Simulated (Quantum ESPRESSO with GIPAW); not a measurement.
# 11B and 75As NMR of BAs, calculated

Aim: the magnetic shielding of every site in BAs.

Main program and level: Quantum ESPRESSO with GIPAW 8.0dev (patched build); DFT, PBEsol, plane-wave PAW (pslibrary 1.0.0 recipes), scalar-relativistic, GIPAW; a patched development version of the program.

## Step 1: The starting structure

It takes space group P6_3mc (No. 186, hexagonal). Conventional cell: a = 3.391 Å, b = 3.391 Å, c = 5.610 Å, α = 90.00°, β = 90.00°, γ = 120.00°. Nearest to As lie 4 B at 2.08 to 2.10 Å. Nearest to B lie 4 As at 2.08 to 2.10 Å. Farther neighbours are not listed.

Coordinates:

```cif
data_structure
_symmetry_space_group_name_H-M 'P 1'
_symmetry_Int_Tables_number 1
_cell_length_a 3.3909
_cell_length_b 3.3909
_cell_length_c 5.6095
_cell_angle_alpha 90.000
_cell_angle_beta 90.000
_cell_angle_gamma 120.000
_cell_volume 55.86
loop_
_atom_site_label
_atom_site_type_symbol
_atom_site_fract_x
_atom_site_fract_y
_atom_site_fract_z
_atom_site_occupancy
As1 As 0.66667 0.33333 0.50032 1
As2 As 0.33333 0.66667 0.00032 1
B3 B 0.66667 0.33333 0.87468 1
B4 B 0.33333 0.66667 0.37468 1
```

The cell is a computed entry of the Materials Project; it need not be the form that is stable at ambient conditions.

A relaxation of the atoms beforehand (Quantum ESPRESSO with GIPAW) moved none by more than 0.003 Å.

## Step 2: Ground state

The shielding is a linear response of the occupied states, which this run provides. It is converged far beyond what an energy needs, since the response uses the wavefunctions themselves. No empty states are asked for: the response is solved without them. The mesh has a spacing of 0.19 Å⁻¹ at most. The PAW files were made with ld1.x from the pslibrary 1.0.0 recipes, with GIPAW reconstruction switched on.

The input, scf.in:

```
&control
  calculation = 'scf'
  prefix = 'x'
  outdir = './tmp/'
  pseudo_dir = './'
/
&system
  ibrav = 0
  nat = 4
  ntyp = 2
  ecutwfc = 55
  ecutrho = 330
  nbnd = 18
/
&electrons
  conv_thr = 1.0d-10
  mixing_beta = 0.7
  electron_maxstep = 100
/
ATOMIC_SPECIES
  As 74.922 As.pbesol-dn-kjpaw_psl.1.0.0-gipaw.UPF
  B 10.810 B.pbesol-n-kjpaw_psl.1.0.0-gipaw.UPF
CELL_PARAMETERS angstrom
  3.39093401 0.00000000 0.00000000
  -1.69546700 2.93663499 0.00000000
  0.00000000 0.00000000 5.60954600
ATOMIC_POSITIONS crystal
  As 0.66666667 0.33333333 0.50032300
  As 0.33333333 0.66666667 0.00032300
  B 0.66666667 0.33333333 0.87467600
  B 0.33333333 0.66666667 0.37467600
K_POINTS automatic
  12 12 6 0 0 0
```

Started as:

```bash
> mpirun -np 4 pw.x -nk 4 -in scf.in > scf.out
```

Output:

```text
using ibrav=0 with symmetry is DISCOURAGED, use correct ibrav instead

     bravais-lattice index     =            0
     lattice parameter (alat)  =       6.4079  a.u.
     unit-cell volume          =     376.9586 (a.u.)^3
     number of atoms/cell      =            4
     number of atomic types    =            2
     number of electrons       =        36.00
     number of Kohn-Sham states=           18
     kinetic-energy cutoff     =      55.0000  Ry
     charge density cutoff     =     330.0000  Ry
     scf convergence threshold =      1.0E-10
     mixing beta               =       0.7000
     number of iterations used =            8  plain     mixing
     Exchange-correlation= SLA-PW-PSX-PSC
                           (   1   4  10   8   0   0   0)
[...]
As               15.00    74.92200     As( 1.00)
     B                 3.00    10.81000     B ( 1.00)

     12 Sym. Ops. (no inversion) found ( 6 have fractional translation)
[...]
number of k points=    76
[...]
Dense  grid:    38167 G-vectors     FFT dimensions: (  40,  40,  64)

     Smooth grid:    20703 G-vectors     FFT dimensions: (  32,  32,  54)

     Check: negative core charge=   -0.000002

     Initial potential from superposition of free atoms

     starting charge      35.9990, renormalised to      36.0000
     Starting wfcs are   26 randomized atomic wfcs

     Self-consistent Calculation

     iteration #  1     ecut=    55.00 Ry     beta= 0.70
     Davidson diagonalization with overlap
     ethr =  1.00E-02,  avg # of iterations =  2.0

     Threshold (ethr) on eigenvalues was too large:
     Diagonalizing with lowered threshold

     Davidson diagonalization with overlap
     ethr =  7.31E-04,  avg # of iterations =  1.0

     total energy              =    -729.60513521 Ry
     estimated scf accuracy    <       0.27150572 Ry

     iteration #  2     ecut=    55.00 Ry     beta= 0.70
     Davidson diagonalization with overlap
     ethr =  7.54E-04,  avg # of iterations =  3.2

     total energy              =    -729.66819158 Ry
     estimated scf accuracy    <       0.06715132 Ry

     iteration #  3     ecut=    55.00 Ry     beta= 0.70
[...]
total energy              =    -729.67963142 Ry
     estimated scf accuracy    <       0.00091760 Ry

[...]
total energy              =    -729.68007392 Ry
[...]
iteration #  9     ecut=    55.00 Ry     beta= 0.70
     Davidson diagonalization with overlap
     ethr =  7.11E-11,  avg # of iterations =  3.8

     total energy              =    -729.68007397 Ry
     estimated scf accuracy    <          8.7E-09 Ry

     iteration # 10     ecut=    55.00 Ry     beta= 0.70
     Davidson diagonalization with overlap
     ethr =  2.41E-11,  avg # of iterations =  3.4

     End of self-consistent calculation
     [one-electron energies left out]

!    total energy              =    -729.68007397 Ry
     total all-electron energy =     -9136.498354 Ry
     estimated scf accuracy    <          2.1E-11 Ry

     The total energy is the sum of the following terms:
     one-electron contribution =    -325.45160574 Ry
     hartree contribution      =     184.26085779 Ry
     xc contribution           =    -109.46618177 Ry
     ewald contribution        =    -251.46480295 Ry
     one-center paw contrib.   =    -227.55834130 Ry

     convergence has been achieved in  10 iterations
[...]
JOB DONE.
```

It took 20 s on 4 MPI ranks of Arm Neoverse V1, shared host; peak memory 0.62 GiB; 80 s of CPU time.

It converged in 10 cycles to an estimated accuracy of 2e-11 Ry, on 76 irreducible k-points.

## Step 3: GIPAW: job nmr

The job finds the current that a weak uniform field induces (applied as a long wave, q_gipaw) and the field that this current makes at each nucleus. On atoms with p or d valence electrons much of the paramagnetic part arises close to the nucleus, where the PAW partial waves rebuild the true states. pawproj makes the reconstruction use the PAW data sets' own projectors.

The input, nmr.in:

```
&inputgipaw
  job = 'nmr'
  prefix = 'x'
  tmp_dir = './tmp/'
  restart_mode = 'from_scratch'
  verbosity = 'low'
  q_gipaw = 0.01
  spline_ps = .true.
  conv_threshold = 1.0d-11
  use_nmr_macroscopic_shape = .false.
  pawproj(1) = .true.
  pawproj(2) = .true.
/
```

Started as:

```bash
> mpirun -np 4 gipaw.x -in nmr.in > nmr.out
```

Output:

```text
[banner, memory and clock lines left out]
[a note of our patched build left out]

     Parallelizing q-star over 1 images

     IMPORTANT: XC functional enforced from input :
     Exchange-correlation= PBESOL
                           (   1   4  10   8   0   0   0)
     Any further DFT definition will be discarded
     Please, verify this is what you really want

     Check: negative core charge=   -0.000002
[...]
WARNING: some symmetry operations do not permute x, y and z, so the susceptibility and the shape term are
     wrong: all shieldings move alike (in wurtzite BN nosym gave 13 and 6 ppm more at 3 and 6 points an axis).
     Run pw.x with nosym, and raise the mesh until the susceptibility stays

     alpha_pv=     72.0467 eV

     spline_ps is .false., expect some extrapolation errors

     q-space interpolation up to    66.00 Rydberg

     GIPAW job: nmr
     NMR macroscopic correction: no
[...]
Computing the magnetic susceptibility     isolve=0    ethr=  0.1000E-10
     Starting from scratch
     k-point #    1 of    76      pool #  1    cpu time:       0.8
[...]
End of magnetic susceptibility calculation

     f-sum rule (1st term):
           -20.2380          0.0000          0.0000
             0.0000        -20.2380         -0.0000
             0.0000          0.0000        -20.2277

     f-sum rule (2nd term):
             0.0363         -0.0000          0.0000
            -0.0000          0.0363          0.0000
             0.0000          0.0000          0.0362

     f-sum rule (should be   -20.1912):
           -20.2017          0.0000          0.0000
             0.0000        -20.2017         -0.0000
             0.0000          0.0000        -20.1915

[... susceptibilities left out ...]
     Contributions to the NMR chemical shifts: -------------------------------

     Macroscopic shape contribution in ppm:                    0.00
             0.0000          0.0000          0.0000
             0.0000          0.0000          0.0000
             0.0000          0.0000          0.0000

     Core contribution in ppm:

     Atom  1  As  pos: (  0.500000  0.288675  0.827673)  core sigma:        2539.84
     Atom  2  As  pos: ( -0.000000  0.577350  0.000534)  core sigma:        2539.84
     Atom  3  B   pos: (  0.500000  0.288675  1.446957)  core sigma:         164.77
     Atom  4  B   pos: ( -0.000000  0.577350  0.619818)  core sigma:         164.77

     Bare contribution in ppm:

     Atom  1  As  pos: (  0.500000  0.288675  0.827673)  bare sigma:          37.45
[...]
Atom  2  As  pos: ( -0.000000  0.577350  0.000534)  bare sigma:          37.45
[...]
Atom  3  B   pos: (  0.500000  0.288675  1.446957)  bare sigma:         -27.39
[...]
Atom  4  B   pos: ( -0.000000  0.577350  0.619818)  bare sigma:         -27.39
[...]
Diamagnetic contribution in ppm:

     Atom  1  As  pos: (  0.500000  0.288675  0.827673)  dia sigma:         307.12
[...]
Atom  2  As  pos: ( -0.000000  0.577350  0.000534)  dia sigma:         307.12
[...]
Atom  3  B   pos: (  0.500000  0.288675  1.446957)  dia sigma:           3.11
[...]
Atom  4  B   pos: ( -0.000000  0.577350  0.619818)  dia sigma:           3.11
[...]
Paramagnetic contribution in ppm:

     Atom  1  As  pos: (  0.500000  0.288675  0.827673)  para sigma:        -414.47
[...]
Atom  2  As  pos: ( -0.000000  0.577350  0.000534)  para sigma:        -414.47
[...]
Atom  3  B   pos: (  0.500000  0.288675  1.446957)  para sigma:         -25.06
[...]
Atom  4  B   pos: ( -0.000000  0.577350  0.619818)  para sigma:         -25.06
[...]
Paramagnetic US occ-occ contribution in ppm:

     Atom  1  As  pos: (  0.500000  0.288675  0.827673)  para_oo sigma:          -2.02
[...]
Atom  2  As  pos: ( -0.000000  0.577350  0.000534)  para_oo sigma:          -2.02
[...]
Atom  3  B   pos: (  0.500000  0.288675  1.446957)  para_oo sigma:          -0.10
[...]
Atom  4  B   pos: ( -0.000000  0.577350  0.619818)  para_oo sigma:          -0.10
[...]
Paramagnetic US L_R Q_R contribution in ppm:

     Atom  1  As  pos: (  0.500000  0.288675  0.827673)  para_lq sigma:        -908.32
[...]
Atom  2  As  pos: ( -0.000000  0.577350  0.000534)  para_lq sigma:        -908.32
[...]
Atom  3  B   pos: (  0.500000  0.288675  1.446957)  para_lq sigma:          -2.41
[...]
Atom  4  B   pos: ( -0.000000  0.577350  0.619818)  para_lq sigma:          -2.41
[...]
Total NMR chemical shifts in ppm: ---------------------------------------
     (adopting the Simpson convention for anisotropy and asymmetry)-----------

     Atom  1  As  pos: (  0.500000  0.288675  0.827673)  Total sigma:        1559.61
          1555.3331          0.0000         -0.0000
             0.0000       1555.3330          0.0000
            -0.0000          0.0000       1568.1523

     As      1    anisotropy:     12.82    eta:    0.0000
[...]
Atom  2  As  pos: ( -0.000000  0.577350  0.000534)  Total sigma:        1559.61
[... its tensor is left out ...]
     Atom  3  B   pos: (  0.500000  0.288675  1.446957)  Total sigma:         112.93
           113.7800          0.0000          0.0000
             0.0000        113.7800         -0.0000
             0.0000         -0.0000        111.2312

     B       3    anisotropy:     -2.55    eta:    0.0000
[...]
Atom  4  B   pos: ( -0.000000  0.577350  0.619818)  Total sigma:         112.93
[... its tensor is left out ...]
```

It took 5.6 min on 4 MPI ranks; peak memory 0.3 GiB.

The f-sum rule is met to 0.011 of 20.2 (0.05 %). Converged shieldings require that this miss be small, but a small miss does not prove them. gipaw.x warns that with these symmetry operations the susceptibility and the shape term are unreliable; the other terms are not touched.

From the symmetric part of each tensor, with principal values σ11 ≤ σ22 ≤ σ33: σ_iso is their mean, the span is σ33 − σ11 and the skew 3(σ_iso − σ22)/span. (gipaw.x prints an anisotropy in another convention.)

| site | atom no. | atoms in cell | σ_iso (ppm) | span (ppm) | skew |
| --- | --- | --- | --- | --- | --- |
| As | 1 | 2 | 1560 | 13 | 1.00 |
| B | 3 | 2 | 112.9 | 2.5 | -1.00 |

The macroscopic shape term is switched off. Differences within the crystal don't depend on it, but shieldings of different compounds can't be compared to better than a few ppm without it.

An axis of order three or more runs through As and B, so two principal values coincide and the skew is ±1. In this run the largest span is that of As (site symmetry 3m), with principal values 1555, 1555 and 1568 ppm.

How the isotropic values are made up (ppm). The core part is that of the free atom's core; bare is the current of the smooth valence states; the last two are what the PAW spheres add to the diamagnetic and the paramagnetic current:

| site | core | bare | reconstruction, dia | reconstruction, para |
| --- | --- | --- | --- | --- |
| As | 2539.8 | 37.5 | 307.1 | -1324.8 |
| B | 164.8 | -27.4 | 3.1 | -27.6 |

11B and 75As also have a quadrupolar coupling here. It is not given: on PAW files the efg job of this gipaw.x leaves out the augmentation charge of neighbouring atoms and can miss by tens of per cent.

## Step 4: NMR parameters by site

Covalently bonded atoms count as neighbours within 1.18 times the sum of their radii. Otherwise a cation's neighbours lie within 1.2 times its shortest bond (1.3 for large cations, each anion's radius taken off where they differ), and an anion's are the cations that count it.

| site | atom no. | atoms in cell | surroundings | bonds (Å) | σ_iso (ppm) |
| --- | --- | --- | --- | --- | --- |
| As | 1 | 2 | AsB4 | 2.08 to 2.10 | 1560 |
| B | 3 | 2 | BAs4 | 2.08 to 2.10 | 112.9 |

## Step 5: Summary of results

```yaml
11b_shielding_without_shape_term: 112.9 ppm
75as_shielding_without_shape_term: 1560 ppm
```

11B has one site (BAs4), with isotropic shielding 112.9 ppm (shape term left out). A shift needs a reference, δ = σ_ref − σ, fixed on measured compounds; these shieldings lie outside the range that the measured compounds cover, so none is given. No sound run at another cutoff or mesh is at hand, so convergence rests on the f-sum rule and on experience with these files. This build of gipaw.x prints that it is not audited and that its numbers are no references by themselves. It also reports spline_ps as false although the input sets it; why was not traced. 3 further runs of this session failed or came with warnings and are not shown (3 ended with a warning from the program).

[Banner, clock, file and message-heading lines were taken out of the pw.x and gipaw.x logs.]

[Logs are printed without paths, hosts, clocks, repeated set-up lines and the standing remarks that a program may print on its own settings, such as how far it seeks lower states.]

[Hosts, paths, dates, database ids (printed as entryN), source tags and the programs' standing remarks are cut or masked in the printed files.]

[Where no reference line passes its bar on scatter, no shift is given, so a measured shift of this compound may stand uncompared.]
